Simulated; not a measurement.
## Quasiparticle gap of Al2InN3 (Cmc2_1)

Aim: the quasiparticle gap of Al2InN3 (Cmc2_1), starting from PBE.

Program: an electronic-structure code. Level of theory: PBE, then G0W0 on it, plane waves, PAW. Results are calculated unless marked as measured.

Report form: the programs' logs are mostly left out.

In doubt: masses and optical values from hybrid runs of this build are listed as unsure (in some of the runs), which bears on the screening that GW takes from such a start.

## 1. Set-up

It takes space group Cmc2_1 (No. 36, orthorhombic). Conventional cell: a = 9.760 Å, b = 5.611 Å, c = 5.199 Å, α = 90.00°, β = 90.00°, γ = 90.00°. Nearest to Al lie 4 N at 1.89 to 1.90 Å. Nearest to In lie 4 N at 2.16 to 2.19 Å. Nearest to N lie 3 Al at 1.89 to 1.90 Å and 1 In at 2.16 Å. Nearest to N lie 2 Al at 1.89 Å and 2 In at 2.17 to 2.19 Å. Farther neighbours and most contacts between anions are not listed.

The cell and positions are those that the Materials Project relaxed with its own functionals (PBE, PBE+U or r2SCAN), kept fixed.

## 2. The PBE band structure

Levels along a band path and on the mesh show where this functional puts the band edges.

This step: DFT, PBE, plane waves, PAW; PAW set soft_1.

The input, input.yaml:

```yaml
crystal:
  lattice:
    - [4.8800190524, -2.8055151375, 0.0]
    - [4.8800190524, 2.8055151375, 0.0]
    - [0.0, 0.0, 5.1994618]
  atoms:
    - { symbol: Al, position: [0.00854286, 0.33490025, 0.99162672] }
    - { symbol: Al, position: [0.66509975, 0.99145714, 0.99162672] }
    - { symbol: Al, position: [0.99145714, 0.66509975, 0.49162672] }
    - { symbol: Al, position: [0.33490025, 0.00854286, 0.49162672] }
    - { symbol: In, position: [0.32191553, 0.67808447, 0.98638376] }
    - { symbol: In, position: [0.67808447, 0.32191553, 0.48638376] }
    - { symbol: "N", position: [0.03698256, 0.33358057, 0.35579997] }
    - { symbol: "N", position: [0.66641943, 0.96301744, 0.35579997] }
    - { symbol: "N", position: [0.96301744, 0.66641943, 0.85579997] }
    - { symbol: "N", position: [0.33358057, 0.03698256, 0.85579997] }
    - { symbol: "N", position: [0.29809134, 0.70190866, 0.40676283] }
    - { symbol: "N", position: [0.70190866, 0.29809134, 0.90676283] }
kpoints:
  mp_grid: { grid: [6, 6, 4] }
  band_path:
    path:
      - [[0.0, 0.0, 0.0], [0.5, 0.5, 0.0], [0.33262704, 0.66737296, 0.0]]
      - [[-0.33262704, 0.33262704, 0.0], [0.0, 0.0, 0.0], [0.0, 0.0, 0.5], [-0.33262704, 0.33262704, 0.5]]
      - [[0.33262704, 0.66737296, 0.5], [0.5, 0.5, 0.5], [0.5, 0.5, 0.0]]
      - [[0.0, 0.0, 0.0], [0.0, 0.5, 0.0], [0.0, 0.5, 0.5], [0.0, 0.0, 0.5], [0.5, 0.5, 0.5]]
    npoints: 10
hamiltonian:
  xc: pbe
  pseudopotentials: { kind: paw, paw: { folder: soft_1 } }
scf:
  occupations: { method: fermi_dirac, width: 0.02 }
  n_extra_bands: 8
output:
  eigenvalues: true
  forces: true
  stress: true
  write_density: true
  write_potential: true
  elf: true
  volumetric_format: npy
```

Started as:

```bash
$ dft run input.yaml --threads 2 --pin off --max-ram 92160MiB --backend cuda --events-out ev --progress --plain --runs-dir out --devices 1 --max-vram 13GiB
```

Wall time 7.1 s (1 × NVIDIA H100 80GB HBM3 (shared by 6 runs) with 2 threads of AMD EPYC 7R13 (Zen 3), shared host); peak memory 1 GiB.

This step gave:

```yaml
pressure: 4.375 GPa
filled_bands: 34
gap: 2.292 eV
valence_top_at: Γ
conduction_bottom_at: Γ
least_direct_gap: 2.292 eV
```

Over mesh and path the gap is 2.292 eV, direct, at k = Γ. The pressure in this cell is 4 GPa; the cell is kept.

The electronic bands at the labelled points (eV, zero at the top of the highest nominally filled band):

```csv
point,band 31,band 32,band 33,band 34,band 35,band 36,band 37,band 38
Γ,-0.62,-0.07,-0.06,0.00,2.29,4.53,5.27,5.63
halfway,-1.21,-0.70,-0.21,-0.13,3.23,4.80,5.88,6.21
Y,-0.70,-0.54,-0.49,-0.34,4.11,4.85,5.50,6.16
halfway,-0.62,-0.56,-0.50,-0.30,4.19,4.80,5.42,6.14
F0,-0.74,-0.65,-0.35,-0.25,4.34,4.73,5.46,5.99
jump to Δ0,-0.74,-0.65,-0.35,-0.25,4.34,4.73,5.46,5.99
halfway,-0.92,-0.89,-0.22,-0.19,3.50,5.09,5.71,5.98
Γ,-0.62,-0.07,-0.06,0.00,2.29,4.53,5.27,5.63
halfway,-0.55,-0.44,-0.18,-0.14,3.18,4.67,5.93,6.15
Z,-0.40,-0.40,-0.13,-0.13,4.40,4.40,6.82,6.82
halfway,-0.70,-0.70,-0.32,-0.32,4.67,4.67,6.02,6.02
B0,-0.90,-0.90,-0.66,-0.66,4.62,4.62,5.54,5.54
jump to G0,-0.90,-0.90,-0.66,-0.66,4.62,4.62,5.54,5.54
halfway,-0.90,-0.90,-0.62,-0.62,4.73,4.73,5.57,5.57
T,-0.92,-0.92,-0.61,-0.61,4.73,4.73,5.67,5.67
halfway,-0.91,-0.61,-0.55,-0.29,4.43,4.45,5.48,6.00
Y,-0.70,-0.54,-0.49,-0.34,4.11,4.85,5.50,6.16
jump to Γ,-0.62,-0.07,-0.06,0.00,2.29,4.53,5.27,5.63
halfway,-1.10,-0.73,-0.23,-0.14,3.28,4.93,5.76,5.95
S,-0.72,-0.60,-0.59,-0.28,4.36,4.61,5.79,5.95
halfway,-0.89,-0.67,-0.44,-0.31,4.17,4.89,5.43,5.60
R,-0.92,-0.92,-0.51,-0.51,4.57,4.57,5.62,5.62
halfway,-0.64,-0.64,-0.25,-0.25,4.71,4.71,5.84,5.84
Z,-0.40,-0.40,-0.13,-0.13,4.40,4.40,6.82,6.82
halfway,-0.65,-0.65,-0.21,-0.21,4.83,4.83,5.60,5.60
T,-0.92,-0.92,-0.61,-0.61,4.73,4.73,5.67,5.67
```

Electrostatic potential energy in the ac plane of the conventional cell at fractional y = 0.178, with atoms of Al and In and N within 0.2 Å of it. With pseudopotentials it is smooth inside the atoms' cores, unlike the true potential.

Ten even steps from '_' (-30 eV) to '@' (12 eV), each cell a mean:
```
--++%%##--::**%%####%%%%::____**%%########--::**%%##==
**##%%++____::%%%%%%@@%%::____++@@%%%%%%++____::%%%%**
%%@@@@**____--@@@@@@@@@@**--==%%@@@@@@@@**____--%%@@%%
@@@@@@%%**++%%@@@@@@@@@@@@%%%%@@@@@@@@@@@@**++##@@@@@@
@@@@@@##**##%%@@@@@@@@%%**++++##@@@@@@@@%%##**##%%@@@@
@@@@##**##****%%@@@@%%++::....--##@@@@@@##**##****%%@@
@@@@**##@@@@**##@@@@%%--______..**@@@@%%**%%@@%%**%%@@
##%%**##@@@@**##@@@@%%--______..**@@@@%%**%%@@%%**%%%%
##%%%%********%%@@@@@@**::....==%%@@@@@@##******##%%##
@@@@@@%%####%%@@@@@@@@%%**++++##@@@@@@@@@@%%####%%@@@@
@@@@@@@@@@@@@@@@@@@@@@@@@@%%@@@@@@@@@@@@@@@@@@@@@@@@@@
%%@@@@@@@@@@@@@@@@@@@@@@@@@@@@@@@@@@@@@@@@@@@@@@@@@@%%
**##%%@@@@@@@@@@%%%%%%@@@@@@@@@@@@%%##%%@@@@@@@@@@%%**
--++%%@@@@@@@@%%##**%%@@##==**%%%%##**##@@@@@@@@%%**==
```
Columns run along a (9.8 Å; values clipped at the 3rd and 97th percentile), rows up along c (5.2 Å), edges of the conventional cell, whose origin can differ from the input's. Atoms in or near the plane, at fractional coordinates: Al at (0.17, 0.49), Al at (0.83, 0.49), In at (0.50, 0.49), N at (0.19, 0.86), N at (0.81, 0.86), N at (0.50, 0.91).

ELF in the ac plane of the conventional cell at fractional y = 0.178, with atoms of Al and In and N within 0.2 Å of it. It is the smooth field of the valence electrons, not physical close to the nuclei.

Ten even steps from '0' (0.01) to '9' (0.85), each cell a mean:
```
223788995269846983389988622
225854895259846973389647732
126876884137988852279768731
014899973114566531158999621
112689741011222210026897411
543123221112111221122332234
886110144322000122442010488
998300377522000124675101699
998301577632211225786201699
876311467642222235775211478
542101245531111124553101235
211000123211121112321000112
221233321124666531123332112
222578863158989962157876322
```
Columns run along a (9.8 Å), rows up along c (5.2 Å), edges of the conventional cell, whose origin can differ from the input's. Atoms in or near the plane, at fractional coordinates: Al at (0.17, 0.49), Al at (0.83, 0.49), In at (0.50, 0.49), N at (0.19, 0.86), N at (0.81, 0.86), N at (0.50, 0.91).

## 3. The quasiparticle correction

G0W0 replaces the xc potential by a self-energy built once from the orbitals of the start. Levels are corrected in the window of bands that the input names, at points of the mesh.

This step: G0W0 on PBE, plane waves, PAW; PAW set soft_1.

input.yaml, the sections that differ from step 2:

```yaml
kpoints:
  mp_grid: { grid: [6, 6, 4] }
scf:
  occupations: { method: fixed }
gw:
  n_empty_bands: 780
  ecut_chi: 180.0
  qp_bands: [v4, c4]
  qp_kpoints: band_edges
  screening: { model: contour_deformation }
# crystal, hamiltonian: as in step 2
# output: removed
```

It took 6.2 min on 1 × NVIDIA H100 80GB HBM3 (shared by 6 runs) with 2 threads; peak memory 6.5 GiB.

Numbers from this step:

```
bands summed                                    : 814
RPA ε∞ on this mesh (eigenvalues)               : 5.077, 5.106, 5.337
plane waves in the screening matrix             : 767
q-points in the mesh                            : 144
G0W0 gap over the corrected points              : 3.519 eV
k of the valence top                            : 0, 0, 0
k of the conduction bottom                      : 0, 0, 0
starting gap on the mesh                        : 2.292 eV
Z at the valence top                            : 0.7624
Z at the conduction bottom                      : 0.8000
least direct G0W0 gap over the corrected points : 3.519 eV
```

Over 35 of 39 irreducible mesh points the G0W0 gap is 3.519 eV, direct, at k = Γ. The PBE gap of this run on the mesh is 2.292 eV. The two states that bound the G0W0 gap lie that far apart at the start, so the correction of the gap is 3.519 − 2.292 = +1.227 eV.

Labels follow the order of the start: v1 is the top filled band, c1 the lowest empty one; levels that stay degenerate share a row, the window can cut a multiplet, doubted levels are not marked in this list, bands outside the window were not corrected, and the list may be a part of the corrected levels. The levels before and after the correction (eV, zero at the valence-band top of each column):

```csv
,conduction bottom,valence top
Kohn-Sham,2.29,0.00
G0W0,3.52,0.00
```

```csv
,level,occupation,energy (eV)
Kohn-Sham,Γ v4,2,-0.620
Kohn-Sham,Γ v3,2,-0.072
Kohn-Sham,Γ v2,2,-0.065
Kohn-Sham,Γ v1,2,0.000
Kohn-Sham,Γ c1,0,2.292
Kohn-Sham,Γ c2,0,4.534
Kohn-Sham,Γ c3,0,5.266
Kohn-Sham,Γ c4,0,5.632
G0W0,Γ v4,2,-0.689
G0W0,Γ v3,2,-0.069
G0W0,Γ v2,2,-0.066
G0W0,Γ v1,2,0.000
G0W0,Γ c1,0,3.519
G0W0,Γ c2,0,5.902
G0W0,Γ c3,0,6.335
G0W0,Γ c4,0,6.733
```

The parts of the quasiparticle energy for the two states that bound the G0W0 gap, in eV on the run's own scale (QP = start + Σx + Σc − Vxc, with Σc at the quasiparticle energy):

```csv
edge,k,band,start,Σx,Σc,Vxc,Z,QP
valence top,Γ,34,8.246,−21.727,2.948,−17.977,0.762,7.444
conduction bottom,Γ,35,10.538,−11.183,−3.485,−15.093,0.800,10.963
```

## 4. Spin-orbit coupling

This run has two-component orbitals with spin-orbit coupling.

This step: DFT, PBE with spin-orbit coupling, plane waves, PAW; PAW set soft_1.

Changes to input.yaml since step 3:

```diff
@@ -20,12 +20,25 @@
   mp_grid: { grid: [6, 6, 4] }
+  band_path:
+    path:
+      - [0.0, 0.0, 0.0]
+      - [0.5, 0.5, 0.0]
+      - [0.33262704, 0.66737296, 0.0]
+      - [-0.33262704, 0.33262704, 0.0]
+      - [0.0, 0.0, 0.5]
+      - [-0.33262704, 0.33262704, 0.5]
+      - [0.33262704, 0.66737296, 0.5]
+      - [0.5, 0.5, 0.5]
+    npoints: 1
 hamiltonian:
   xc: pbe
-  pseudopotentials: { kind: paw, paw: { folder: soft_1 } }
+  pseudopotentials: { kind: paw_fr, paw: { folder: soft_1 } }
 scf:
   occupations: { method: fixed }
-gw:
-  n_empty_bands: 780
-  ecut_chi: 180.0
-  qp_bands: [v4, c4]
-  qp_kpoints: band_edges
-  screening: { model: contour_deformation }
+  n_extra_bands: 16
+magnetization:
+  noncollinear: true
+  spin_orbit: true
+output:
+  eigenvalues: true
+  forces: true
+  stress: true
```

The job ended after 9.1 s (1 × NVIDIA H100 80GB HBM3 (shared by 6 runs) with 2 threads; peak memory 1 GiB; 9.8 s of CPU time).

Numbers from this step:

| Quantity | Value |
| --- | --- |
| pressure | 4.333 GPa |
| gap | 2.292 eV |
| valence top at | Γ |
| conduction bottom at | Γ |
| least direct gap | 2.292 eV |

Over mesh and listed points the gap is 2.292 eV, direct, at k = Γ. The pressure in this cell is 4 GPa; the cell is kept. PBE+SOC against PBE: 2.292 − 2.292 = +0.000 eV, with the same mesh, set of files (read in its fully relativistic form for the spin-orbit run) and cutoff, and both edges at the same k points. The spin-orbit run sees mesh and listed points alone, so its gap is an upper bound: the coupling can move an edge off these points, the more so as this crystal has no centre of inversion, and the change over the zone, its sign included where it is small, is not known.

## 5. Side by side

Each gap is the least one over the points named; times are wall times on shared hosts, not benchmarks. A G0W0 time includes the run's own self-consistent start. Runs with listed points see these and the mesh alone, so an edge that moves elsewhere is missed. Rows marked * are further runs, not shown as steps, whose inputs differ from the G0W0 step on the same start in the columns given; solver thresholds can differ too.

```csv
level,mesh,"files, cutoff","bands summed, screening",points,gap (eV),valence top,conduction bottom,least direct gap (eV),time
PBE,6×6×4,"soft_1 PAW, 420 eV",-,mesh and path,2.292,Γ,Γ,2.292,7.1 s
PBE+SOC,6×6×4,"soft_1 PAW, 420 eV",-,mesh and listed points,2.292,Γ,Γ,2.292,9.1 s
G0W0@PBE*,6×6×4,"soft_1 PAW, 420 eV","162, 54 eV",35 of 39 irreducible mesh points,3.226,Γ,Γ,3.226,98 s
G0W0@PBE*,6×6×4,"soft_1 PAW, 420 eV","396, 108 eV",35 of 39 irreducible mesh points,3.443,Γ,Γ,3.443,2.5 min
G0W0@PBE,6×6×4,"soft_1 PAW, 420 eV","814, 180 eV",35 of 39 irreducible mesh points,3.519,Γ,Γ,3.519,6.2 min
G0W0@PBE*,3×3×2,"soft_1 PAW, 420 eV","396, 108 eV",all 8 irreducible mesh points,3.440,Γ,Γ,3.440,19 s
```

## 6. Results

```
PBE gap over mesh and path                         : 2.292 eV, direct, at k = Γ
G0W0@PBE gap over 35 of 39 irreducible mesh points : 3.519 eV, direct, at k = Γ
PBE+SOC gap over mesh and listed points            : 2.292 eV
estimated limit in bands and cutoff, on this mesh  : 3.591 eV
GW settings                                        : 6×6×4 mesh, 780 empty bands, screening to 180 eV, PAW set soft_1 files
known limits                                       : finite bands, screening cutoff and k mesh; no spin-orbit coupling in G0W0; d shells not analysed
```

In words: Over 35 of 39 irreducible mesh points the G0W0 gap is 3.519 eV, direct, at k = Γ. The PBE gap of this run on the mesh is 2.292 eV. The two states that bound the G0W0 gap lie that far apart at the start, so the correction of the gap is 3.519 − 2.292 = +1.227 eV. The valence state moves by 7.444 − 8.246 = −0.802 eV and the conduction state by 10.963 − 10.538 = +0.425 eV, on the run's own scale; with 162 bands the edge states move by −0.056 and +0.878 eV, so the split between the edges depends on the bands and cutoff. Both edges that PBE shows over mesh and path lie at k points where levels were corrected. Levels at other points were not corrected, so a lower G0W0 gap elsewhere in the zone is not ruled out. From 162 bands and 54 eV to 814 bands and 180 eV the gap moves by 3.519 − 3.226 = +0.293 eV (rung by rung 3.226, 3.443, 3.519 eV); bands and screening cutoff rise together, so their parts are not told apart. A line in one over the bands through the two highest rungs gives 3.519 + (3.519 − 3.443) × 396 / (814 − 396) = 3.591 eV, and through the pair below 3.443 + (3.443 − 3.226) × 162 / (396 − 162) = 3.593 eV. The two agree within 0.03 eV and the same two states bound the gap in each rung, so 3.591 eV is taken as an estimate of the limit on this mesh. With the 3×3×2 mesh in place of the 6×6×4 mesh and all else as in the G0W0@PBE row with 396 bands, the gap differs by 3.440 − 3.443 = −0.003 eV, and that of the start by 2.290 − 2.292 = −0.002 eV. G0W0 on other starts in this series, not shown as steps and not all at these settings: 4.100 eV on HSE06 (6×6×4, soft_1 PAW, 814 bands, 180 eV). PBE+SOC against PBE: 2.292 − 2.292 = +0.000 eV, with the same mesh, set of files (read in its fully relativistic form for the spin-orbit run) and cutoff, and both edges at the same k points. The spin-orbit run sees mesh and listed points alone, so its gap is an upper bound: the coupling can move an edge off these points, the more so as this crystal has no centre of inversion, and the change over the zone, its sign included where it is small, is not known. What spin-orbit coupling does to the G0W0 levels was not computed, so no sum with the G0W0 gap is formed. The G0W0 runs are scalar-relativistic. One-shot GW is known to converge slowly in bands for compounds with shallow d shells. The cell holds In; the filling of the d shell and its place against the gap were not analysed here. G0W0 is shown with one set of atomic data (soft_1 PAW), so the error from the files is not known here. Failed or unusable runs on PBE in this series, left out of the table: G0W0@PBE (6×6×4 mesh, soft_1 PAW files, 420 eV, 780 empty bands) reached its time limit after 14 min.

[Paths, hosts, dates, memory and timing lines, banners, echoed tables and standing remarks are left out of the program output.]

[Logs are printed without paths, hosts, clocks, repeated set-up lines and the standing remarks that a program may print on its own settings, such as how far it seeks lower states.]

[Runs of the session that timed out or met a known fault of the program may be left out.]

[Cells called generated may have been cut or substituted from an entry of the Crystallography Open Database or the Materials Project.]

[Hosts, paths, dates, database ids (printed as entryN), source tags and the programs' standing remarks are cut or masked in the printed files.]

[Where an RPA ε∞ is given, it is that of the G0W0 mesh and is not shown converged in it. Names of k-points follow the symmetry that the program found, which can be lower than the space group named. Band edges on a path are those of the sampled points; other points can move an edge, and change direct to indirect where valleys lie close.]

[Hybrid gaps are those of their k-mesh and are not shown converged in it.]
